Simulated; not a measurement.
# I-4 (COD entry) Al2CdS4, size series (168 atoms): cost and accuracy of settings, part 3 of 3

One fixed geometry of I-4 (COD entry) Al2CdS4, size series (168 atoms) is solved on a ladder of settings. A setting counts as converged where the r.m.s. difference of forces stays under 1 % of the r.m.s. force.

Kohn-Sham DFT, PBE, PAW (set soft_2), plane waves.

The cell: 48 Al, 24 Cd and 96 S. The Brillouin zone is sampled at Γ only, in a cell whose shortest periodic width is 11 Å.

So far. Step 7 (Functional PBEsol): Forces differ from the reference by 81 meV/Å r.m.s., 6.9 % of their size; the pressure by -2.3 GPa and the gap by -0.089 eV. Step 8 (With basis.ecutwfc = "14.7 Ry" and scf.algorithm = …): Forces differ from the reference by 82 meV/Å r.m.s., 7.0 % of their size, far over a tolerance of 1 %; the energy by +2066 meV/atom and the pressure by +0.038 GPa.

## Step 11: Distances and neighbours

Bonds and neighbours are counted at the geometry of the runs.

Density 3.06 g/cm³, 22.82 Å³ an atom.

g(r), total and by pair (bins of 0.2 Å):

| r (Å) | total | S-S | S-Al | S-Cd | Al-Al | Al-Cd | Cd-Cd |
| --- | --- | --- | --- | --- | --- | --- | --- |
| 2.00 | 0.08 | 0.00 | 0.23 | 0.00 | 0.00 | 0.00 | 0.00 |
| 2.20 | 1.32 | 0.00 | 3.46 | 1.17 | 0.00 | 0.00 | 0.00 |
| 2.40 | 3.46 | 0.00 | 6.79 | 7.63 | 0.00 | 0.00 | 0.00 |
| 2.60 | 0.68 | 0.00 | 1.01 | 2.13 | 0.00 | 0.00 | 0.00 |
| 2.80 | 0.01 | 0.00 | 0.04 | 0.00 | 0.00 | 0.00 | 0.00 |
| 3.00 | 0.00 | 0.00 | 0.00 | 0.00 | 0.00 | 0.00 | 0.00 |
| 3.20 | 0.00 | 0.00 | 0.00 | 0.00 | 0.00 | 0.00 | 0.00 |
| 3.40 | 0.02 | 0.06 | 0.00 | 0.00 | 0.00 | 0.00 | 0.00 |
| 3.60 | 1.02 | 2.22 | 0.00 | 0.00 | 1.90 | 1.71 | 0.00 |
| 3.80 | 3.24 | 6.24 | 0.00 | 0.00 | 5.70 | 9.03 | 0.00 |
| 4.00 | 1.92 | 4.05 | 0.08 | 0.04 | 1.17 | 5.70 | 0.00 |
| 4.20 | 0.93 | 0.36 | 1.25 | 2.12 | 0.08 | 0.61 | 0.00 |
| 4.40 | 1.50 | 0.00 | 3.28 | 2.67 | 0.00 | 0.00 | 0.00 |
| 4.60 | 1.82 | 0.00 | 3.65 | 3.88 | 0.00 | 0.00 | 0.00 |
| 4.80 | 0.51 | 0.01 | 1.14 | 0.82 | 0.00 | 0.00 | 0.00 |
| 5.00 | 0.16 | 0.30 | 0.03 | 0.00 | 0.00 | 0.68 | 0.00 |
| 5.20 | 0.39 | 0.78 | 0.00 | 0.00 | 0.10 | 1.52 | 0.00 |
| 5.40 | 0.38 | 0.64 | 0.00 | 0.00 | 1.39 | 0.18 | 2.15 |
| 5.60 | 0.90 | 1.33 | 0.38 | 0.33 | 2.19 | 0.00 | 5.27 |
| 5.80 | 1.31 | 0.18 | 2.27 | 2.80 | 0.44 | 0.00 | 0.81 |
| 6.00 | 1.02 | 0.00 | 2.14 | 1.97 | 0.00 | 0.00 | 0.00 |
| 6.20 | 0.33 | 0.08 | 0.62 | 0.38 | 0.37 | 0.00 | 0.41 |
| 6.40 | 0.96 | 1.71 | 0.07 | 0.00 | 3.08 | 0.06 | 5.92 |
| 6.60 | 1.96 | 3.40 | 0.51 | 0.35 | 4.38 | 1.90 | 5.64 |
| 6.80 | 1.98 | 3.03 | 0.84 | 0.95 | 3.51 | 3.34 | 0.12 |
| 7.00 | 0.79 | 0.43 | 1.32 | 1.04 | 0.27 | 0.30 | 0.00 |
| 7.20 | 0.96 | 0.00 | 1.92 | 1.99 | 0.03 | 0.00 | 0.00 |
| 7.40 | 0.49 | 0.47 | 0.48 | 0.73 | 0.00 | 0.77 | 0.00 |

Bonds by pair of elements; cutoffs follow the first minimum of g(r), held within bounds set by covalent radii, and pairs that aren't listed don't count as bonded:

| pair A-B | cutoff (Å) | bonds | mean length (Å) | spread (Å) | shortest (Å) | B about A | A about B |
| --- | --- | --- | --- | --- | --- | --- | --- |
| S-Al | 3.01 | 192 | 2.35 | 0.112 | 2.04 | 2 | 4 |
| S-Cd | 2.98 | 96 | 2.42 | 0.093 | 2.23 | 1 | 4 |

How many atoms have how many bonded neighbours:

| element | mean | 3 | 4 |
| --- | --- | --- | --- |
| Al | 4 | 0 | 48 |
| Cd | 4 | 0 | 24 |
| S | 3 | 96 | 0 |

Bond angles, per cent of each kind in bins of 5°:

| angle (°) | S-Al-S | Al-S-Cd | S-Cd-S | Al-S-Al |
| --- | --- | --- | --- | --- |
| 95–100 | 2.4 | 2.1 | 1.4 | 2.1 |
| 100–105 | 20.5 | 24.0 | 12.5 | 21.9 |
| 105–110 | 34.7 | 37.0 | 43.1 | 49.0 |
| 110–115 | 28.1 | 27.1 | 31.9 | 19.8 |
| 115–120 | 11.5 | 8.3 | 11.1 | 7.3 |
| 120–125 | 2.4 | 1.6 | 0.0 | 0.0 |
| 125–130 | 0.3 | 0.0 | 0.0 | 0.0 |

Bond angles (no mean is given where the spread exceeds 20°):

| angle | count | mean (°) | spread (°) |
| --- | --- | --- | --- |
| S-Al-S | 288 | 109 | 5.4 |
| Al-S-Cd | 192 | 108 | 4.9 |
| S-Cd-S | 144 | 109 | 4.4 |
| Al-S-Al | 96 | 108 | 4 |

Rings of the network by King's shortest-path rule, up to 12 atoms, one path for each pair of neighbours; H, halogens, alkali and alkaline-earth atoms are left out, and the last column divides by all other atoms, bonded or not:

| ring size (atoms) | rings | per network atom |
| --- | --- | --- |
| 6 | 96 | 0.571 |
| 8 | 48 | 0.286 |

For some of the pairs, g(r) has its first main peak near 3.79 Å (S-S), 2.33 Å (S-Al), 2.39 Å (S-Cd), 3.78 Å (Al-Al) and 3.86 Å (Al-Cd). With the cutoffs above, all Al atoms have 4, all Cd atoms have 4 and all S atoms have 3 bonded neighbours. The S-Al-S angle averages 109° with a spread of 5°. Rings of 6 atoms are the most common (67 % of those counted); sizes run from 6 to 8.

Local excerpt of 10 atoms (numbers count through the whole input) about S120, which bears the longest force; x, y, z are measured from there.

| atom | x | y | z | distance (Å) | bonds | Löwdin charge (e) | Fx | Fy | Fz (eV/Å) |
| --- | --- | --- | --- | --- | --- | --- | --- | --- | --- |
| S120 | 0.00 | 0.00 | 0.00 | 0.00 | 3 | -0.54 | 3.30 | 2.69 | 1.93 |
| Cd117 | -1.17 | -1.30 | -1.38 | 2.23 | 4 | 1.39 | -0.62 | -1.23 | -0.81 |
| Al29 | 1.47 | -1.26 | 1.28 | 2.33 | 4 | 0.54 | 0.39 | 0.21 | 0.03 |
| Al73 | 1.48 | 1.62 | -1.32 | 2.56 | 4 | 0.60 | -0.07 | -0.82 | -0.18 |
| S107 | -2.56 | 0.16 | -2.53 | 3.60 | 3 | -0.54 | -2.16 | 2.36 | -1.27 |
| S126 | -2.58 | 0.25 | 2.55 | 3.63 | 3 | -0.50 | 0.47 | -1.93 | -1.97 |
| S119 | -2.61 | -2.62 | -0.02 | 3.70 | 3 | -0.54 | -2.54 | -0.74 | 1.33 |
| S125 | 0.02 | -2.64 | 2.61 | 3.71 | 3 | -0.50 | -1.04 | 2.26 | -2.73 |
| S42 | 3.01 | 0.18 | 2.33 | 3.81 | 3 | -0.53 | -0.26 | -1.13 | 0.09 |
| S108 | 0.12 | -2.73 | -2.70 | 3.85 | 3 | -0.50 | 1.06 | -1.55 | -1.13 |

The column of bonds counts only the pairs S-Al within 3.01 Å, S-Cd within 2.98 Å; other neighbours, such as metal atoms beside each other in a compound, aren't counted, and periodic images can show an atom twice.

## Step 12: Outcome

| Item | Value |
| --- | --- |
| free energy per atom | -1849.0662 eV/atom |
| density | 3.063 g/cm³ |
| pressure | 1.235 GPa |
| r.m.s. force component | 1.173 eV/Å |
| gap (highest filled to lowest empty level) | 2.017 eV |
| wall time of the 7 DFT runs | 11 min |

Tightening the reference moves its forces by 0.006 % with a cutoff of 500 eV, within the tolerance. No finished run tests a denser k-mesh on its own, so convergence there is open. Of the other numerical variants, support functions medium (0.026 %) and cutoff 350 eV (0.11 %) stay within 1 % of the reference; basis.ecutwfc = "14.7 Ry" and scf.algorithm = "density_mixing" (7.0 %) lies over 1 %. Among the changes of functional, dispersion, potentials or spin set against this reference, functional PBEsol moves the forces most, by 81 meV/Å r.m.s. (6.9 %). At 168 atoms the run with support functions medium takes roughly 1.8 times the time of plane waves (whose run also made extra analyses, so the like-for-like ratio is larger), in 13 SCF cycles against 9. Differences between support functions and plane waves include what basis error the plane-wave run still has.

The highest filled and lowest empty levels differ by 2.02 eV at Γ alone; the mesh holds the band edges only if they fold onto it, so the gap at this level can be narrower or closed, while semilocal functionals tend to narrow gaps against experiment. With the cutoffs above, all Al atoms have 4, all Cd atoms have 4 and all S atoms have 3 bonded neighbours.

Caveats: The geometry starts from published positions, was displaced at random and isn't relaxed at this level: its force components are 1.2 eV/Å r.m.s.

Measured cost of this study's runs, whether or not they are used above (Al2CdS4, 168 atoms, k-mesh 1×1×1), all on 8 threads of Arm Neoverse V1, shared host:

| run | level | cutoff | wall time |
| --- | --- | --- | --- |
| SCF and DOS | PBE | 420 eV | 93 s |
| SCF and DOS | PBE, medium-accuracy support functions | 420 eV | 2.7 min |
| SCF and DOS | PBE | 500 eV | 2 min |
| SCF and DOS | PBE | 350 eV | 69 s |
| SCF and DOS | PBE+D3(BJ) | 420 eV | 89 s |
| SCF and DOS | PBEsol | 420 eV | 91 s |
| SCF and DOS (altered settings) | PBE | 200 eV | 45 s |

[Hosts, paths, dates, database ids (printed as entryN), source tags and the programs' standing remarks are cut or masked in the printed files.]
